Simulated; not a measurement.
**Collinear magnetic orders of NaVS2**

Wanted: the moments of NaVS2 and the energy of each order that was tried.

Calculated with an electronic-structure code; PBEsol with U = 4.16 eV on V d; plane-wave spin-polarised DFT, collinear, default PAW files, self-consistent single point.

In doubt: warnings of the run leave room for a lower electronic state, so energies may not be the lowest and differences between runs may mislead.

### Step 1. The starting structure

The structure is trigonal, space group R3m (No. 160). The conventional cell has a = 3.346 Å, b = 3.346 Å, c = 21.020 Å, α = 90.00°, β = 90.00°, γ = 120.00°. Nearest to Na lie 6 S at 2.80 to 3.07 Å. Nearest to V lie 6 S at 2.27 to 2.39 Å. S has 3 V at 2.27 Å and 3 Na at 3.07 Å nearest. Nearest to S lie 3 V at 2.39 Å and 3 Na at 2.80 Å. Farther neighbours and most contacts between anions are not listed.

### Step 2. Start 1: ferro +

A self-consistent run from these starting moments shows which magnetic state they lead to.

All moments start parallel, the simplest order.

File input.yaml:

```yaml
crystal:
  lattice:
    - [1.673, 0.9659070004, 7.0066666667]
    - [-1.673, 0.9659070004, 7.0066666667]
    - [0.0, -1.9318140007, 7.0066666667]
  atoms:
    - { symbol: Na, position: [0.83, 0.83, 0.83] }
    - { symbol: V, position: [0.0, 0.0, 0.0], spin: 2.0 }
    - { symbol: S, position: [0.61, 0.61, 0.61] }
    - { symbol: S, position: [0.4, 0.4, 0.4] }
magnetization:
  spin_polarized: true
kpoints:
  mp_grid: { grid: [10, 10, 10] }
hamiltonian:
  xc: pbesol
  hubbard: { sites: [{ species: V, l: d, u_eff: 4.16 }] }
scf:
  occupations: { method: fermi_dirac, width: 0.1 }
checkpoint:
  write: ground.run
  compress: false
  write_wavefunctions: false
  write_every: 100000
```

Command:

```
$ dft run input.yaml --threads 2 --pin off --max-ram 5120MiB --backend cpu --events-out ev --progress --plain --runs-dir out
```

Numbers of over 12 decimals in the logs are rounded to 6 here.

What it wrote:

```text
basis.fft_grid_basis auto: the FFT boxes are laid along the combinations [[1, 0, -1], [0, 1, -1], [0, 0, 1]] of the cell's own vectors, 3.346, 3.346 and 7.268 Å long. The dense box has 24×24×50 points. Along the cell's own vectors, as sized, it would have 50×50×50, 4.34 times as many. Of the 6 symmetry operations that the crystal satisfies within crystal.symmetry.tolerance (time reversal apart; of a slab, those that  [...]
Na: projections on atomic orbitals take those of the free atom [He] 2s2 2p6 3s1, of charge +0.00 (hamiltonian.pseudopotentials.projection_atoms); the dataset's partial waves leave at most 1.8e-8 of an orbital's norm unspanned inside its sphere
V: projections on atomic orbitals take those of the free atom [Ne] 3s2 3p6 3d3 4s2, of charge +0.00 (hamiltonian.pseudopotentials.projection_atoms); the dataset's partial waves leave at most 5.8e-7 of an orbital's norm unspanned inside its sphere
S: projections on atomic orbitals take those of the free atom [Ne] 3s2 3p4, of charge +0.00 (hamiltonian.pseudopotentials.projection_atoms); the dataset's partial waves leave at most 1.6e-7 of an orbital's norm unspanned inside its sphere
Engine: dft, aarch64-unknown-linux-gnu
Pseudopotentials: kind: paw
Pseudopotential: Na, paw, valence charge 9, recommended cutoff 420 eV (normal), Na.paw
Pseudopotential: V, paw, valence charge 13, recommended cutoff 420 eV (normal), V.paw
Pseudopotential: S, paw, valence charge 6, recommended cutoff 420 eV (normal), S.paw
Functional definition: PBEsol
  exchange = pbesol_x
  correlation = pbesol_c
Crystal: 4 atoms, lattice volume = 67.935 Å³
Basis set: ecut = 420 eV, 1343 PW (Γ), FFT grids on a1−a3, a2−a3, a3
Bands: 22, of which v1, the nominal top of the filled ones, is band 17 counted from 1 (16 counted from 0)
Symmetry: 6 space group operations
Space group: R3m (ITA 160), of the structure as read, at distance tolerance 4.1e-5 Å
Magnetic group: BNS 160.65 (UNI 1295), of the structure as read, at distance tolerance 4.1e-5 Å
k-points: 116 of 1000 (time reversal used)
Non-local potential: Na, projectors of the file, l = 0: 3, l = 1: 2, l = 2: 1
Non-local potential: V, projectors of the file, l = 0: 3, l = 1: 2, l = 2: 3, l = 3: 1
Non-local potential: S, projectors of the file, l = 0: 2, l = 1: 2, l = 2: 2
PAW form: soft (Blöchl's): semilocal exchange-correlation on the pseudo side does not see the compensation charge
PAW frozen core: Na, regenerated for the run's functional, and the local potential with it (the file was generated under x = pbe(κ = 0.804, μ = 0.219515), c = pbe(β = 0.066725))
PAW frozen core: V, regenerated for the run's functional, and the local potential with it (the file was generated under x = pbe(κ = 0.804, μ = 0.219515), c = pbe(β = 0.066725))
PAW frozen core: S, regenerated for the run's functional, and the local potential with it (the file was generated under x = pbe(κ = 0.804, μ = 0.219515), c = pbe(β = 0.066725))
PAW one-centre angular grid: Na, 110 points (default); XC on 64 Gauss nodes
PAW one-centre angular grid: V, 590 points (default); XC on 64 Gauss nodes
PAW one-centre angular grid: S, 110 points (default); XC on 64 Gauss nodes
Initial density: superposition of atomic densities (chi_scale 0.1, normalization cell, long waves kept (reshape's long-wave potential 0.35 eV rms))
Starting moments: Σ|m| = 2 μB on 1 of 4 sites
Initial wavefunctions: pseudopotential atomic-orbital guess
Functional: x = pbesol(κ = 0.804, μ = 0.123457), c = pbesol(β = 0.046)
SCF iter   1: F=—  HF=-6131.100391 eV  |F-HF|=—  |Δ(HF+E_count)|=         —  Δρ=2.94e-2 (↑2.94e-2 ↓2.67e-2)  dr2=2.45e0  dr2_m=1.15e-1  M=1.996 μB ∫|m|=2.330 μB  β_m=1.00  ethr=3.10e-3  ⟨swp⟩=5.1  Hψ=21069  notcnv=0
preconditioner: auto → Kerker (q_TF=auto, 2.431 Å⁻¹)  [metal: Δε(μ)=0.010 eV  Ē_g=8.214 eV  σ=0.100 eV  W_gap=0.02  n_scr=16 (ndim 8)  ℏωp=19.1 eV  f_vac=0.000  D(μ)=3.11/eV (n_scr^D=30)]
spin=Collinear: Kerker preconditioning applied to the charge; magnetization (m = ρ↑ − ρ↓) channel mixes plain (no charge-response kernel on spin).
SCF iter   2: F=—  HF=-6131.136182 eV  |F-HF|=—  |Δ(HF+E_count)|=   3.58e-2  Δρ=1.87e-2 (↑1.87e-2 ↓1.69e-2)  dr2=1.10e0  dr2_m=2.29e-2  M=2.001 μB ∫|m|=2.594 μB  β_m=1.00  ethr=3.10e-3  ⟨swp⟩=2.1  Hψ=8013  notcnv=0
SCF iter   3: F=—  HF=-6131.007752 eV  |F-HF|=—  |Δ(HF+E_count)|=   1.28e-1  Δρ=8.32e-3 (↑8.32e-3 ↓7.43e-3)  dr2=3.63e-1  dr2_m=2.23e-3  M=2.001 μB ∫|m|=2.672 μB  β_m=1.00  ethr=3.10e-3  ⟨swp⟩=2.0  Hψ=9043  notcnv=0
SCF iter   4: F=—  HF=-6131.005812 eV  |F-HF|=—  |Δ(HF+E_count)|=   1.94e-3  Δρ=5.32e-3 (↑5.32e-3 ↓5.11e-3)  dr2=8.47e-2  dr2_m=3.99e-4  M=2.001 μB ∫|m|=2.680 μB  β_m=1.00  ethr=1.07e-3  ⟨swp⟩=2.1  Hψ=9193  notcnv=0
SCF iter   5: F=—  HF=-6131.043305 eV  |F-HF|=—  |Δ(HF+E_count)|=   3.75e-2  Δρ=5.59e-3 (↑5.59e-3 ↓2.01e-3)  dr2=3.94e-2  dr2_m=3.64e-3  M=2.004 μB ∫|m|=2.754 μB  β_m=1.00  ethr=2.49e-4  ⟨swp⟩=2.1  Hψ=10687  notcnv=0  defer=4
SCF iter   6: F=—  HF=-6131.077844 eV  |F-HF|=—  |Δ(HF+E_count)|=   3.45e-2  Δρ=2.46e-3 (↑2.46e-3 ↓2.00e-3)  dr2=1.49e-2  dr2_m=1.69e-4  M=2.003 μB ∫|m|=2.757 μB  β_m=1.00  ethr=1.16e-4  ⟨swp⟩=2.0  Hψ=6895  notcnv=0  defer=42
SCF iter   7: F=—  HF=-6131.103853 eV  |F-HF|=—  |Δ(HF+E_count)|=   2.60e-2  Δρ=4.55e-3 (↑4.55e-3 ↓8.89e-4)  dr2=2.43e-2  dr2_m=2.24e-3  M=2.002 μB ∫|m|=2.698 μB  β_m=0.30  ethr=4.39e-5  ⟨swp⟩=2.1  Hψ=9754  notcnv=0  defer=45
SCF iter   8: F=—  HF=-6131.114458 eV  |F-HF|=—  |Δ(HF+E_count)|=   1.06e-2  Δρ=1.24e-3 (↑1.24e-3 ↓4.19e-4)  dr2=1.73e-3  dr2_m=2.06e-4  M=2.005 μB ∫|m|=2.747 μB  β_m=1.00  ethr=4.39e-5  ⟨swp⟩=2.4  Hψ=8456  notcnv=0  defer=57
SCF iter   9: F=—  HF=-6131.124201 eV  |F-HF|=—  |Δ(HF+E_count)|=   9.74e-3  Δρ=1.40e-3 (↑1.40e-3 ↓5.49e-4)  dr2=3.34e-3  dr2_m=1.35e-4  M=2.006 μB ∫|m|=2.758 μB  β_m=1.00  ethr=5.10e-6  ⟨swp⟩=1.1  Hψ=5687  notcnv=0  defer=57
SCF iter  10: F=—  HF=-6131.129873 eV  |F-HF|=—  |Δ(HF+E_count)|=   5.67e-3  Δρ=3.51e-4 (↑2.08e-4 ↓3.51e-4)  dr2=1.94e-4  dr2_m=2.19e-5  M=2.006 μB ∫|m|=2.752 μB  β_m=0.30  ethr=5.10e-6  ⟨swp⟩=2.3  Hψ=7518  notcnv=0  defer=58
[...]
spin-set hold released at iteration 16 (site moments' squared step at or under half its running peak, from the soft ceiling on): the magnetisation degrees of freedom join the quasi-Newton model from the next iteration; the mixer history was flushed
[...]
SCF 1 converged in 33 iterations: F = -6131.140171 eV  dr2 = 1.86e-8
  greatest PAW one-centre occupation: 1.000 electrons in one spin orbital (limit 2), on the V atom at site 1 (counted from 0), in its partial waves of l = 0
Following the negative reading down, search 1: the free energy F (with its fill's electron-count term) along its direction. At the converged state itself: F - F(close) = -1.901e-10 eV
  point 1 (+, 4.0e-4 eV away): F - F(close) = -7.405e-5 eV
  point 2 (+, 1.6e-3 eV away): F - F(close) = -2.854e-4 eV
  point 3 (+, 6.4e-3 eV away): F - F(close) = -9.909e-4 eV
  point 4 (+, 2.6e-2 eV away): F - F(close) = -2.646e-3 eV
  point 5 (+, 1.0e-1 eV away): F - F(close) = -1.141e-3 eV
  point 6 (-, 1.6e-3 eV away): F - F(close) = -3.842e-4 eV
  point 7 (-, 6.4e-3 eV away): F - F(close) = -1.657e-3 eV
  point 8 (-, 2.6e-2 eV away): F - F(close) = -7.411e-3 eV
  point 9 (-, 1.0e-1 eV away): F - F(close) = -2.983e-2 eV
  point 10 (-, 4.1e-1 eV away): F - F(close) = -4.568e-2 eV
  point 11 (-, 1.6e0 eV away): F - F(close) = +9.127e-3 eV
Initial density: handed on by an earlier stage of this run
Starting moments: Σ|m| = 2 μB on 1 of 4 sites; this step starts from the density that it was given
Initial wavefunctions: those handed on with the density
[...]
preconditioner: auto → Kerker (q_TF=auto, 2.431 Å⁻¹)  [metal: Δε(μ)=0.006 eV  Ē_g=8.036 eV  σ=0.100 eV  W_gap=0.02  n_scr=16 (ndim 8)  ℏωp=19.1 eV  f_vac=0.039  D(μ)=1.57/eV (n_scr^D=4)]
spin=Collinear: Kerker preconditioning applied to the charge; magnetization (m = ρ↑ − ρ↓) channel mixes plain (no charge-response kernel on spin).
[...]
SCF iter   9: F=—  HF=-6131.453191 eV  |F-HF|=—  |Δ(HF+E_count)|=   4.97e-6  Δρ=4.98e-5 (↑4.98e-5 ↓1.47e-5)  dr2=1.98e-6  dr2_m=3.71e-7  M=2.000 μB ∫|m|=2.177 μB  β_m=0.99  ethr=1.12e-7  ⟨swp⟩=1.6  Hψ=6474  notcnv=0  defer=41
SCF iter  10: F=—  HF=-6131.453193 eV  |F-HF|=—  |Δ(HF+E_count)|=   1.49e-6  Δρ=1.68e-5 (↑1.68e-5 ↓7.19e-6)  dr2=1.38e-7  dr2_m=4.28e-8  M=2.000 μB ∫|m|=2.177 μB  β_m=0.99  ethr=5.82e-9  ⟨swp⟩=2.0  Hψ=8117  notcnv=0  defer=41
iter 11 met the thresholds in force, and the SCF goes on: an eigenvalue changes by 0.99 meV, over its tolerance of 0.50 meV (output.eigenvalues, Limitations)
SCF iter  11: F=-6131.453193 eV  HF=-6131.453193 eV  |F-HF|=2.44e-8  |Δ(HF+E_count)|=   2.12e-7  Δρ=5.37e-6 (↑5.37e-6 ↓2.87e-6)  dr2=3.83e-8  dr2_m=2.30e-9  M=2.000 μB ∫|m|=2.177 μB  β_m=0.95  ethr=2.94e-10  ⟨swp⟩=3.1  Hψ=11182  notcnv=0
SCF iter  12: F=-6131.453193 eV  HF=-6131.453193 eV  |F-HF|=2.64e-10  |Δ(HF+E_count)|=   3.12e-9  Δρ=6.61e-7 (↑6.61e-7 ↓5.67e-7)  dr2=9.69e-10  dr2_m=2.48e-11  M=2.000 μB ∫|m|=2.177 μB  ethr=1.13e-10  ⟨swp⟩=1.0  Hψ=15153  notcnv=0
SCF 2 converged in 12 iterations: F = -6131.453193 eV  dr2 = 9.69e-10
The result is that of the SCF that stage 1 started: 0.31 eV lower in free energy than the state whose close was followed first; 33 iterations were spent on what was left
Symmetry: 2 space group operations
k-points: 282 of 1000 (time reversal used)
Initial density: read from a saved state, or passed on in memory by an earlier SCF of this step, an earlier step, the calling program or the single point that the run made first
Initial wavefunctions: those read from a saved state, or passed on in memory by an earlier step or the calling program
iter 1 solved again at ethr=2.85e-12 eV; its pass at ethr=2.94e-6 eV (dr2=9.69e-10 eV) is discarded
SCF iter   1: F=—  HF=-6131.453193 eV  |F-HF|=—  |Δ(HF+E_count)|=         —  Δρ=6.64e-7 (↑6.64e-7 ↓5.71e-7)  dr2=9.69e-10  dr2_m=2.51e-11  M=2.000 μB ∫|m|=2.177 μB  ethr=2.85e-12  ⟨swp⟩=1.0  Hψ=66841  notcnv=0
preconditioner: auto → none  [insulator: Δε(μ)=0.622 eV  Ē_g=8.550 eV  σ=0.100 eV  W_gap=0.80  n_scr=16 (ndim 8)  ℏωp=19.1 eV  f_vac=0.041  D(μ)=0.03/eV (n_scr^D=0)  ε∞_Penn≈6.0]
SCF iter   2: F=—  HF=-6131.453193 eV  |F-HF|=—  |Δ(HF+E_count)|=   9.24e-8  Δρ=1.29e-5 (↑1.29e-5 ↓1.14e-5)  dr2=5.04e-7  dr2_m=1.46e-8  M=2.000 μB ∫|m|=2.177 μB  ethr=2.94e-6  ⟨swp⟩=1.1  Hψ=49793  notcnv=0
SCF iter   3: F=—  HF=-6131.453193 eV  |F-HF|=—  |Δ(HF+E_count)|=   1.25e-8  Δρ=2.82e-6 (↑2.82e-6 ↓2.29e-6)  dr2=3.46e-8  dr2_m=1.66e-9  M=2.000 μB ∫|m|=2.177 μB  ethr=2.94e-10  ⟨swp⟩=1.0  Hψ=27216  notcnv=0
SCF iter   4: F=-6131.453193 eV  HF=-6131.453193 eV  |F-HF|=2.66e-10  |Δ(HF+E_count)|=   8.06e-8  Δρ=4.51e-7 (↑4.51e-7 ↓2.88e-7)  dr2=3.41e-10  dr2_m=1.29e-11  M=2.000 μB ∫|m|=2.177 μB  ethr=1.23e-10  ⟨swp⟩=1.1  Hψ=27423  notcnv=0
an SCF along what the orbitals of the run's state read of its open shells (or to have them read: on a GPU, or by another smearing), with 4 of the crystal's symmetry operations given up (282 k-points in place of 116), reached no lower state that the run goes on to. This is no proof of a minimum
SCF converged after 12 iterations
an eigenvalue changed by more than its tolerance at an iteration that met the thresholds in force, so the SCF went on 1 time: the last check found none over its tolerance
Magnetization: 2.0003 μB (18.0002 up, 15.9998 down)
Absolute magnetization: 2.1777 μB (∫|ρ↑−ρ↓|, with the PAW one-centre terms)
Spin contamination: 0.0318 ħ² per cell (⟨S²⟩ above its minimum at these occupations)
Per-site moments (μB) at R_I (Å): [(0.00388039, 1.156521), (1.653901, 0.936175), (-0.029530, 0.936175), (-0.019357, 0.984454)]
Free energy (F): -6131.453193 eV
Harris-Foulkes:  -6131.453193 eV  (|F-HF|=2.64e-10)
Internal energy: -6131.451769 eV  (E = F + TS)
E sigma→0 (E₀):  -6131.452481 eV
Entropy (-TS):   -0.001424 eV (-0.356 meV/atom)
Fermi energy:    9.115996 eV
--- Per-component energies (eV) ---
  E_band       = -405.340376
  E_kinetic    = 679.784849
  E_local      = -3053.335708  (includes V_loc(G=0)·N_el)
  E_nonlocal   = 131.055704
  E_hartree    = 1240.669222
  E_xc         = -364.062017
  E_vxc        = -394.390029  (∫ρ·V_xc dr)
  E_hubbard    = 2.650019  (on-site DFT+U / exact-exchange correction)
  E_vhub       = -2.304074  (the Hubbard potential's part of the band-sum identity)
  E_paw        = -2509.615512  (= ΣΔE_a)
  E_vpaw       = -247.489400  (= ΣTr[D̂ρ^β])
  E_aug_tail   = 0.000236  (compensation charges beyond the density's cutoff)
  E_ewald      = -2258.926833
  E_core_change = 0.328271  (= ΣΔE_core)
  E_smearing   = -0.001424  (= −TS)
  E_closure    = 0.000000  (closes the sum)
  Σ components = -6131.453193   (vs F -6131.453193, Δ=0.00e0)
--- Band table (eV; the first three rows and the last of 232) ---
  k-point 0 ↑: bands = [... 13 lower, 6.3283, 6.3283, 6.8556, 8.5892, 8.5892, 9.2631, 11.7192, 12.3183, ... 1 higher]
  k-point 1 ↑: bands = [... 13 lower, 6.0667, 6.1632, 7.1529, 8.0720, 8.6219, 9.3949, 11.7134, 12.0385, ... 1 higher]
  k-point 2 ↑: bands = [... 13 lower, 5.3863, 5.8320, 7.2214, 7.4414, 8.5628, 9.6910, 11.2126, 11.9693, ... 1 higher]
  k-point 115 ↓: bands = [... 13 lower, 5.9662, 8.6324, 8.6324, 11.2452, 11.2636, 11.2636, 12.2105, 13.3987, ... 1 higher]
Occupation matrices written to <dir>
```

Elapsed: 6.9 min, on 2 threads of Arm Neoverse N1, shared host; peak memory 2.3 GiB.

Site moment by atom:

```
atom  site moment (μB)
 Na1              0.00
  V2              1.65
  S3             -0.03
  S4             -0.02
```

The run ends ferromagnetic, with moments up to 1.65 μB.

[end of part 1 of 2]

[Logs and program files are shortened in this print: banners, set-up blocks, solver, clock and traceback lines can be left out without a mark of their own.]

[Logs are printed without paths, hosts, clocks, repeated set-up lines and the standing remarks that a program may print on its own settings, such as how far it seeks lower states.]

[Hosts, paths, dates, database ids (printed as entryN), source tags and the programs' standing remarks are cut or masked in the printed files.]

[Where a cell is said to come from a database of computed structures, the database is the Materials Project.]
